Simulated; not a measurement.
# Optical response of a layer of NiH2O2 (model structure)

Aim: how much light one layer of NiH2O2 (model structure) absorbs, and at which energies. The cell was made here by substitution or stacking, whether or not such a phase is known.

Method: DFT, PBE, plane-wave PAW, default files, scalar-relativistic, independent-particle optical response without local fields.

### 1. Starting point

The cell holds 5 atoms: 1 Ni, 2 O and 2 H. Its edges and angles: a = 3.004 Å, b = 3.004 Å, c = 31.391 Å, α = 90.0°, β = 90.0°, γ = 60.0°. All Mg replaced by Ni in a single layer of MgH2O2. Vacuum lies along c. The height across the vacuum is the one that the program set for its solve, not the one typed.

### 2. Relaxation

The structure was built or cut out here, so it is relaxed before any spectrum is computed.

This step: DFT, PBE, plane-wave PAW, default files, scalar-relativistic, relaxation.

input.yaml reads:

```yaml
crystal:
  lattice:
    - [3.00422567, 0.0, 0.0]
    - [1.50211284, 2.60173575, 0.0]
    - [0.0, 0.0, 19.9770838]
  atoms:
    - { symbol: Ni, position: [0.3333, 0.3333, 0.5], spin: 1.0 }
    - { symbol: O, position: [0.0, 0.0, 0.54992885] }
    - { symbol: O, position: [0.6666, 0.6666, 0.45007115] }
    - { symbol: H, position: [0.9717, 0.9717, 0.59499494] }
    - { symbol: H, position: [0.6949, 0.6949, 0.40500506] }
  periodic: [true, true, false]
magnetization:
  spin_polarized: true
kpoints:
  mp_grid: { grid: [10, 10, 1] }
scf:
  occupations: { method: fermi_dirac, width: 0.05 }
hamiltonian:
  xc: pbe
  pseudopotentials: { kind: paw }
output:
  forces: true
  stress: true
relax:
  f_tol: 0.02
  max_steps: 50
  cell: {}
```

Run with:

```
dft run input.yaml --threads 4 --pin off --max-ram 8192MiB --backend cpu --events-out ev --progress --plain --runs-dir out
```

Numbers of over 12 decimals in the logs are rounded to 6 here.

The program printed:

```text
Warning: crystal.periodic: the lattice vector that does not repeat stood 0.000° off the slab's normal, 19.977 Å along it as the deck builds it. The run solves the slab on a vector along the normal, 31.391 Å long, with every atom where it was (on the deck's vector they left 16.18 Å outside them, and the widest stretch free of ions among them is 1.00 Å). A fractional position that the run reports is one of the run's ce [...]
crystal.periodic: the lattice vector that does not repeat stood 0.000° off the slab's normal, 19.977 Å along it as the deck builds it. The run solves the slab on a vector along the normal, 31.391 Å long, with every atom where it was (on the deck's vector they left 16.18 Å outside them, and the widest stretch free of ions among them is 1.00 Å). A fractional position that the run reports is one of the run's cell, which [...]
Engine: dft, x86_64-unknown-linux-gnu
Pseudopotentials: kind: paw
Pseudopotential: Ni, paw, valence charge 18, recommended cutoff 420 eV (normal), Ni.paw
Pseudopotential: O, paw, valence charge 6, recommended cutoff 420 eV (normal), O.paw
Pseudopotential: H, paw, valence charge 1, recommended cutoff 420 eV (normal), H.paw
Functional definition: PBE
  parameter kappa = 0.804
  parameter beta = 0.066725
  exchange = pbe_x(kappa = kappa, mu = beta*pi^2/3)
  correlation = pbe_c(beta = beta)
Crystal: 5 atoms, lattice volume = 245.357 Å³
Basis set: ecut = 420 eV, 4641 PW (Γ), exchange–correlation on 48×48×432 points (8 copies of the dense FFT grid, shifted against one another)
Bands: 22, of which v1, the nominal top of the filled ones, is band 16 counted from 1 (15 counted from 0)
Symmetry: 4 space group operations
Space group: C2/m (ITA 12), of the structure as read, at distance tolerance 6.3e-5 Å
Magnetic group: BNS 12.58 (UNI 65), of the structure as read, at distance tolerance 6.3e-5 Å
k-points: 31 of 100
Non-local potential: Ni, projectors of the file, l = 0: 3, l = 1: 2, l = 2: 3, l = 3: 1
Non-local potential: O, projectors of the file, l = 0: 2, l = 1: 2, l = 2: 1
Non-local potential: H, projectors of the file, l = 0: 2, l = 1: 1
PAW form: soft (Blöchl's): semilocal exchange-correlation on the pseudo side does not see the compensation charge
PAW one-centre angular grid: Ni, 590 points (default); XC on 64 Gauss nodes
PAW one-centre angular grid: O, 110 points (default); XC on 64 Gauss nodes
PAW one-centre angular grid: H, 110 points (default); XC on 64 Gauss nodes
Initial density: superposition of atomic densities (neutral atoms: chi_scale 0, normalization atom)
Starting moments: Σ|m| = 1 μB on 1 of 5 sites
Initial wavefunctions: pseudopotential atomic-orbital guess
Functional: x = pbe(κ = 0.804, μ = 0.219515), c = pbe(β = 0.066725)
SCF iter   1: F=—  HF=-7006.763293 eV  |F-HF|=—  |Δ(HF+E_count)|=         —  Δρ=4.83e-2 (↑4.83e-2 ↓4.65e-2)  dr2=1.06e1  dr2_m=2.39e0  M=1.996 μB ∫|m|=2.016 μB  β_m=0.30  ethr=3.10e-3  ⟨swp⟩=12.5  Hψ=10006  notcnv=0
Mixer restart at iter 1: flushing history
preconditioner: auto → Resta (q_TF=auto, 1.943 Å⁻¹)  ε∞=1.6  [insulator: Δε(μ)=0.449 eV  Ē_g=14.520 eV  σ=0.050 eV  W_gap=0.98  n_scr=18 (ndim 8)  ℏωp=11.6 eV  f_vac=0.796  D(μ)=0.08/eV (n_scr^D=2)  ε∞_Penn≈1.6  vacuum switching on, ρ_ref=1.5e-2 e/Å³]
spin=Collinear: Resta preconditioning applied to the charge; magnetization (m = ρ↑ − ρ↓) channel mixes plain (no charge-response kernel on spin).
SCF iter   2: F=—  HF=-7004.449271 eV  |F-HF|=—  |Δ(HF+E_count)|=    2.31e0  Δρ=2.74e-2 (↑2.74e-2 ↓2.43e-2)  dr2=1.63e0  dr2_m=9.98e-1  M=2.000 μB ∫|m|=2.020 μB  β_m=0.41  ethr=3.10e-3  ⟨swp⟩=3.6  Hψ=3270  notcnv=0  defer=62
SCF iter   3: F=—  HF=-7004.927602 eV  |F-HF|=—  |Δ(HF+E_count)|=   4.78e-1  Δρ=1.38e-2 (↑8.14e-3 ↓1.38e-2)  dr2=1.72e-1  dr2_m=1.86e-1  M=2.000 μB ∫|m|=2.029 μB  β_m=0.52  ethr=3.10e-3  ⟨swp⟩=3.9  Hψ=3435  notcnv=0  defer=60
SCF iter   4: F=—  HF=-7005.101422 eV  |F-HF|=—  |Δ(HF+E_count)|=         —  Δρ=6.44e-3 (↑6.44e-3 ↓5.89e-3)  dr2=2.31e-1  dr2_m=8.80e-3  M=2.000 μB ∫|m|=2.038 μB  β_m=0.52  ethr=5.36e-4  ⟨swp⟩=3.5  Hψ=3128  notcnv=0  defer=60
SCF iter   5: F=—  HF=-7005.090531 eV  |F-HF|=—  |Δ(HF+E_count)|=   1.09e-2  Δρ=2.91e-3 (↑2.91e-3 ↓2.59e-3)  dr2=4.26e-2  dr2_m=1.52e-4  M=2.000 μB ∫|m|=2.048 μB  β_m=0.43  ethr=5.36e-4  ⟨swp⟩=3.1  Hψ=3330  notcnv=0  defer=57
SCF iter   6: F=—  HF=-7005.078163 eV  |F-HF|=—  |Δ(HF+E_count)|=   1.24e-2  Δρ=7.02e-4 (↑7.02e-4 ↓5.07e-4)  dr2=1.20e-3  dr2_m=2.14e-4  M=2.000 μB ∫|m|=2.047 μB  β_m=0.71  ethr=1.33e-4  ⟨swp⟩=2.7  Hψ=2544  notcnv=0  defer=62
SCF iter   7: F=—  HF=-7005.078059 eV  |F-HF|=—  |Δ(HF+E_count)|=   1.03e-4  Δρ=2.77e-4 (↑2.77e-4 ↓2.01e-4)  dr2=2.72e-4  dr2_m=2.04e-5  M=2.000 μB ∫|m|=2.050 μB  β_m=0.71  ethr=3.76e-6  ⟨swp⟩=2.7  Hψ=2848  notcnv=0  defer=63
SCF iter   8: F=—  HF=-7005.077997 eV  |F-HF|=—  |Δ(HF+E_count)|=   6.22e-5  Δρ=5.28e-5 (↑2.75e-5 ↓5.28e-5)  dr2=3.13e-6  dr2_m=3.29e-6  M=2.000 μB ∫|m|=2.050 μB  β_m=0.85  ethr=8.49e-7  ⟨swp⟩=2.5  Hψ=2472  notcnv=0  defer=63
SCF iter   9: F=—  HF=-7005.078001 eV  |F-HF|=—  |Δ(HF+E_count)|=   4.07e-6  Δρ=1.11e-5 (↑1.11e-5 ↓1.00e-5)  dr2=2.51e-7  dr2_m=1.86e-7  M=2.000 μB ∫|m|=2.051 μB  β_m=0.89  ethr=9.79e-9  ⟨swp⟩=2.9  Hψ=2455  notcnv=0  defer=63
SCF iter  10: F=—  HF=-7005.078001 eV  |F-HF|=—  |Δ(HF+E_count)|=   1.06e-7  Δρ=5.48e-6 (↑5.48e-6 ↓2.28e-6)  dr2=1.59e-7  dr2_m=1.68e-8  M=2.000 μB ∫|m|=2.051 μB  β_m=0.84  ethr=7.85e-10  ⟨swp⟩=3.3  Hψ=2683  notcnv=0  defer=63
SCF iter  11: F=-7005.078001 eV  HF=-7005.078001 eV  |F-HF|=2.16e-9  |Δ(HF+E_count)|=   9.88e-9  Δρ=1.48e-6 (↑5.88e-7 ↓1.48e-6)  dr2=3.81e-9  dr2_m=2.13e-9  M=2.000 μB ∫|m|=2.051 μB  ethr=3.13e-10  ⟨swp⟩=3.1  Hψ=5317  notcnv=0
SCF 1 converged in 11 iterations: F = -7005.078001 eV  dr2 = 3.81e-9
  greatest PAW one-centre occupation: 1.002 electrons in one spin orbital (limit 2), on the Ni atom at site 0 (counted from 0), in its partial waves of l = 1
relax step   1: F+E_penalty+E_count = -7005.07800105 eV  Δ(F+E_penalty+E_count) = +0.000e0 eV  max|allowed force component| = 3.271e0 eV/Å  Δτ_max = 0.0000 Å  P = +7.659 N/m  Ω = 245.357 Å³  fix = [c, alpha, beta]  reactions: c +0.000 N/m; alpha +0.000, beta +0.000 N/m/rad  (11 SCF iters, dr2 threshold 1.00e-7 eV, accepted)
Crystal: 5 atoms, lattice volume = 253.979 Å³
Basis set: ecut = 420 eV, 4949 PW (Γ), exchange–correlation on 48×48×432 points (8 copies of the dense FFT grid, shifted against one another)
Initial density: handed on by an earlier stage of this run
[...]
relax step   7: F+E_penalty+E_count = -7005.44636601 eV  Δ(F+E_penalty+E_count) = -3.226e-2 eV  max|allowed force component| = 4.338e-3 eV/Å  Δτ_max = 0.0000 Å  P = +0.633 N/m  Ω = 267.468 Å³  fix = [c, alpha, beta]  reactions: c +0.000 N/m; alpha +0.000, beta +0.000 N/m/rad  stress off target by 6.37e-1 N/m on what of the cell is left free  SCF on the basis re-selected at this cell (its energy is not comparable with the rows above)  (11 SCF iters)
[...]
relax step   8: F+E_penalty+E_count = -7005.44599026 eV  Δ(F+E_penalty+E_count) = +3.758e-4 eV  max|allowed force component| = 4.589e-3 eV/Å  Δτ_max = 0.0072 Å  P = +0.118 N/m  Ω = 270.424 Å³  energy of the carried Pulay correction = -2.583e-3 eV  fix = [c, alpha, beta]  reactions: c +0.000 N/m; alpha +0.000, beta +0.000 N/m/rad  (8 SCF iters, dr2 threshold 5.00e-7 eV, accepted)
[...]
relax step   9: F+E_penalty+E_count = -7005.44546184 eV  Δ(F+E_penalty+E_count) = +5.284e-4 eV  max|allowed force component| = 2.094e-3 eV/Å  Δτ_max = 0.0013 Å  P = -0.001 N/m  Ω = 271.087 Å³  energy of the carried Pulay correction = -3.188e-3 eV  fix = [c, alpha, beta]  reactions: c +0.000 N/m; alpha +0.000, beta +0.000 N/m/rad  (8 SCF iters, dr2 threshold 1.85e-8 eV, accepted)
iter 1 solved again at ethr=4.14e-7 eV; its pass at ethr=3.10e-3 eV (dr2=1.32e-4 eV) is discarded
SCF iter   1: F=—  HF=-7005.441324 eV  |F-HF|=—  |Δ(HF+E_count)|=         —  Δρ=1.37e-4 (↑8.16e-5 ↓1.37e-4)  dr2=3.35e-6  dr2_m=1.16e-5  M=2.000 μB ∫|m|=2.050 μB  β_m=0.65  ethr=4.14e-7  ⟨swp⟩=4.2  Hψ=11702  notcnv=0
preconditioner: auto → Resta (q_TF=auto, 1.911 Å⁻¹)  ε∞=2.1  [insulator: Δε(μ)=1.107 eV  Ē_g=10.529 eV  σ=0.050 eV  W_gap=1.00  n_scr=18 (ndim 8)  ℏωp=11.0 eV  f_vac=0.819  D(μ)=0.00/eV (n_scr^D=0)  ε∞_Penn≈2.1  vacuum switching on, ρ_ref=8.0e-3 e/Å³]
spin=Collinear: Resta preconditioning applied to the charge; magnetization (m = ρ↑ − ρ↓) channel mixes plain (no charge-response kernel on spin).
SCF iter   2: F=—  HF=-7005.446915 eV  |F-HF|=—  |Δ(HF+E_count)|=   5.59e-3  Δρ=4.87e-5 (↑2.97e-5 ↓4.87e-5)  dr2=1.09e-6  dr2_m=1.41e-6  M=2.000 μB ∫|m|=2.050 μB  β_m=0.60  ethr=1.05e-8  ⟨swp⟩=3.1  Hψ=3148  notcnv=0
SCF iter   3: F=—  HF=-7005.448444 eV  |F-HF|=—  |Δ(HF+E_count)|=   1.53e-3  Δρ=1.22e-5 (↑8.87e-6 ↓1.22e-5)  dr2=4.51e-7  dr2_m=4.80e-8  M=2.000 μB ∫|m|=2.050 μB  β_m=0.54  ethr=3.42e-9  ⟨swp⟩=3.1  Hψ=2947  notcnv=0  defer=2
SCF iter   4: F=—  HF=-7005.448578 eV  |F-HF|=—  |Δ(HF+E_count)|=   1.34e-4  Δρ=2.50e-6 (↑2.50e-6 ↓2.44e-6)  dr2=2.96e-8  dr2_m=2.43e-9  M=2.000 μB ∫|m|=2.050 μB  β_m=0.53  ethr=1.41e-9  ⟨swp⟩=3.2  Hψ=3158  notcnv=0  defer=2
SCF iter   5: F=—  HF=-7005.448587 eV  |F-HF|=—  |Δ(HF+E_count)|=   8.56e-6  Δρ=1.56e-6 (↑8.59e-7 ↓1.56e-6)  dr2=1.39e-8  dr2_m=1.43e-9  M=2.000 μB ∫|m|=2.050 μB  β_m=0.67  ethr=9.26e-11  ⟨swp⟩=2.4  Hψ=2370  notcnv=0  defer=2
SCF iter   6: F=—  HF=-7005.448588 eV  |F-HF|=—  |Δ(HF+E_count)|=   1.11e-6  Δρ=8.43e-7 (↑3.09e-7 ↓8.43e-7)  dr2=1.71e-9  dr2_m=4.79e-10  M=2.000 μB ∫|m|=2.050 μB  β_m=0.71  ethr=4.34e-11  ⟨swp⟩=2.3  Hψ=2053  notcnv=0  defer=2
SCF iter   7: F=—  HF=-7005.448686 eV  |F-HF|=—  |Δ(HF+E_count)|=   9.84e-5  Δρ=4.00e-7 (↑2.36e-7 ↓4.00e-7)  dr2=6.40e-10  dr2_m=1.66e-10  M=2.000 μB ∫|m|=2.050 μB  β_m=0.83  ethr=5.34e-12  ⟨swp⟩=3.8  Hψ=3008  notcnv=0  defer=2
SCF iter   8: F=—  HF=-7005.448686 eV  |F-HF|=—  |Δ(HF+E_count)|=   6.67e-8  Δρ=5.04e-8 (↑5.04e-8 ↓4.84e-8)  dr2=1.80e-11  dr2_m=4.80e-12  M=2.000 μB ∫|m|=2.050 μB  β_m=0.88  ethr=2.00e-12  ⟨swp⟩=2.5  Hψ=2260  notcnv=0  defer=2
iter 9 met the thresholds in force, and the SCF goes on: an eigenvalue changes by 0.09 meV, over its tolerance of 0.05 meV (output.eigenvalues, Limitations)
SCF iter   9: F=-7005.448686 eV  HF=-7005.448686 eV  |F-HF|=2.09e-11  |Δ(HF+E_count)|=   1.14e-9  Δρ=1.86e-8 (↑1.70e-8 ↓1.86e-8)  dr2=6.36e-12  dr2_m=1.93e-13  M=2.000 μB ∫|m|=2.050 μB  β_m=0.89  ethr=1.00e-12  ⟨swp⟩=5.1  Hψ=6345  notcnv=0
SCF iter  10: F=-7005.448686 eV  HF=-7005.448686 eV  |F-HF|=1.36e-11  |Δ(HF+E_count)|=  4.00e-11  Δρ=9.76e-9 (↑6.01e-9 ↓9.76e-9)  dr2=8.59e-13  dr2_m=5.01e-14  M=2.000 μB ∫|m|=2.050 μB  ethr=1.00e-12  ⟨swp⟩=4.6  Hψ=5559  notcnv=0
SCF 10 converged in 10 iterations: F = -7005.448686 eV  dr2 = 8.59e-13
relax step  10: F+E_penalty+E_count = -7005.44868612 eV  Δ(F+E_penalty+E_count) = -3.224e-3 eV  max|allowed force component| = 2.528e-3 eV/Å  Δτ_max = 0.0000 Å  P = +0.015 N/m  Ω = 271.087 Å³  fix = [c, alpha, beta]  reactions: c +0.000 N/m; alpha +0.000, beta +0.000 N/m/rad  stress off target by 1.72e-2 N/m on what of the cell is left free  SCF on the basis re-selected at this cell (its energy is not comparable with the rows above)  (10 SCF iters)
basis re-selected at this cell: Δ(F+E_penalty+E_count) = -3.224e-3 eV, ΔP = +0.016 N/m vs the last step (what re-selecting the basis moved, of the pressure what is left beyond the Pulay correction that the steps carried, after the strain that the cell walked since its last selection, with what the two solves' SCF thresholds leave and, on support functions, any second-order correction that the steps lacked; it is no m [...]
SCF converged after 10 iterations
an eigenvalue changed by more than its tolerance at an iteration that met the thresholds in force, so the SCF went on 1 time: the last check found none over its tolerance
Magnetization: 2.0000 μB (17.0000 up, 15.0000 down)
Absolute magnetization: 2.0483 μB (∫|ρ↑−ρ↓|, with the PAW one-centre terms)
Spin contamination: 0.0024 ħ² per cell (⟨S²⟩ above its minimum at these occupations)
Per-site moments (μB) at R_I (Å): [(1.597165, 0.856992), (0.071595, 0.399359), (0.071595, 0.399359), (0.00140095, 0.399359), (0.00140095, 0.399359)]
Free energy (F): -7005.448686 eV
Harris-Foulkes:  -7005.448686 eV  (|F-HF|=1.36e-11)
Internal energy: -7005.448686 eV  (E = F + TS)
E sigma→0 (E₀):  -7005.448686 eV
Entropy (-TS):   -0.000001 eV (-0.000 meV/atom)
Fermi energy:    -1.940497 eV
--- Per-component energies (eV) ---
  E_band       = -816.851009
  E_kinetic    = 653.007359
  E_local      = -78653.658780  (includes V_loc(G=0)·N_el)
  E_nonlocal   = 742.739586
  E_hartree    = 38679.547554
  E_xc         = -246.222218
  E_vxc        = -315.272960  (∫ρ·V_xc dr)
  E_paw        = -1950.626592  (= ΣΔE_a)
  E_vpaw       = -602.764232  (= ΣTr[D̂ρ^β])
  E_aug_tail   = 0.003029  (compensation charges beyond the density's cutoff)
  E_ewald      = 33769.761376
  E_smearing   = -0.000001  (= −TS)
  E_closure    = -0.000000  (closes the sum)
  Σ components = -7005.448686   (vs F -7005.448686, Δ=0.00e0)
--- Forces (eV/Å), atoms counted from 1 ---
  atom   1  Ni    -0.00000000     0.00000000     0.00000000
  atom   2  O      0.00025712     0.00014845     0.00127046
  atom   3  O     -0.00025712    -0.00014845    -0.00127046
  atom   4  H     -0.00020439    -0.00011801    -0.00252774
  atom   5  H      0.00020439     0.00011801     0.00252774
  max |Σ_I F_I| component: 4.34e-19 eV/Å
--- 2D stress c σ (N/m, compression-positive) ---
        0.014162      -0.001778      -0.000000
       -0.001778       0.016215       0.000000
       -0.000000       0.000000       0.000000
  P = ½ c Tr σ = 0.0152 N/m
--- Relaxed structure (8 steps of the walk, 8 accepted, 2 SCFs on fresh bases) ---
  F+E_penalty+E_count = -7005.44868612 eV   max|allowed force component| = 2.528e-3 eV/Å   (the final SCF, on the basis selected at the relaxed cell)
  cell:  # Å, volume = 271.0872 Å³
    - [3.157870, 8.702127438360868e-5, 0]
    - [1.579011, 2.734752, 0]
    - [0, 0, 31.390888]
  atoms:
    - { symbol: Ni, position: [0.3333, 0.333300, 0.318199] }
    - { symbol: O, position: [-3.291534848721399e-5, -3.2915348487213024e-5, 0.349934] }
    - { symbol: O, position: [0.666633, 0.666633, 0.286464] }
    - { symbol: H, position: [1.000006, 1.000006, 0.380775] }
    - { symbol: H, position: [0.666594, 0.666594, 0.255622] }
```

The job ended after 18 s (4 threads of AMD EPYC 9R45, shared host; peak memory 0.86 GiB).

With the open boundary the program solves in a cell lengthened to 31.4 Å along the normal; volumes below are of that cell.

The steps of the relaxation:

```csv
step,energy less that of the first step (eV),largest force component (eV/Å),volume (Å³)
1,0.0000,3.2712,245.36
2,-0.2720,0.6857,253.98
3,-0.3290,0.0943,263.97
4,-0.3319,0.1407,267.43
5,-0.3360,0.0132,267.45
6,-0.3361,0.0006,267.47
7*,-0.3684,0.0043,267.47
8,-0.3680,0.0046,270.42
9,-0.3675,0.0021,271.09
10*,-0.3707,0.0025,271.09
```

Relaxation steps marked * repeat the geometry before them on a plane-wave basis chosen anew for their cell, so energy and pressure can jump there.

The run keeps the 4 symmetry operations that it works with, so distortions that break them were not tested.

```csv
cell as run,before,after,change
a (Å),3.004,3.158,+5.1 %
b (Å),3.004,3.158,+5.1 %
```

The atoms that moved most (Å, along periodic axes as changes of fractional coordinates times the final cell, across vacuum about the mean position):

```csv
atom,dx,dy,dz,length
H4,0.134,0.077,0.067,0.169
H5,-0.134,-0.077,-0.067,0.169
```

The relaxation ends with a largest force component of 0.0025 eV/Å.

(Part 1 of 2 ends here.)

[Logs are printed without paths, hosts, clocks, repeated set-up lines and the standing remarks that a program may print on its own settings, such as how far it seeks lower states.]

[Hosts, paths, dates, database ids (printed as entryN), source tags and the programs' standing remarks are cut or masked in the printed files.]
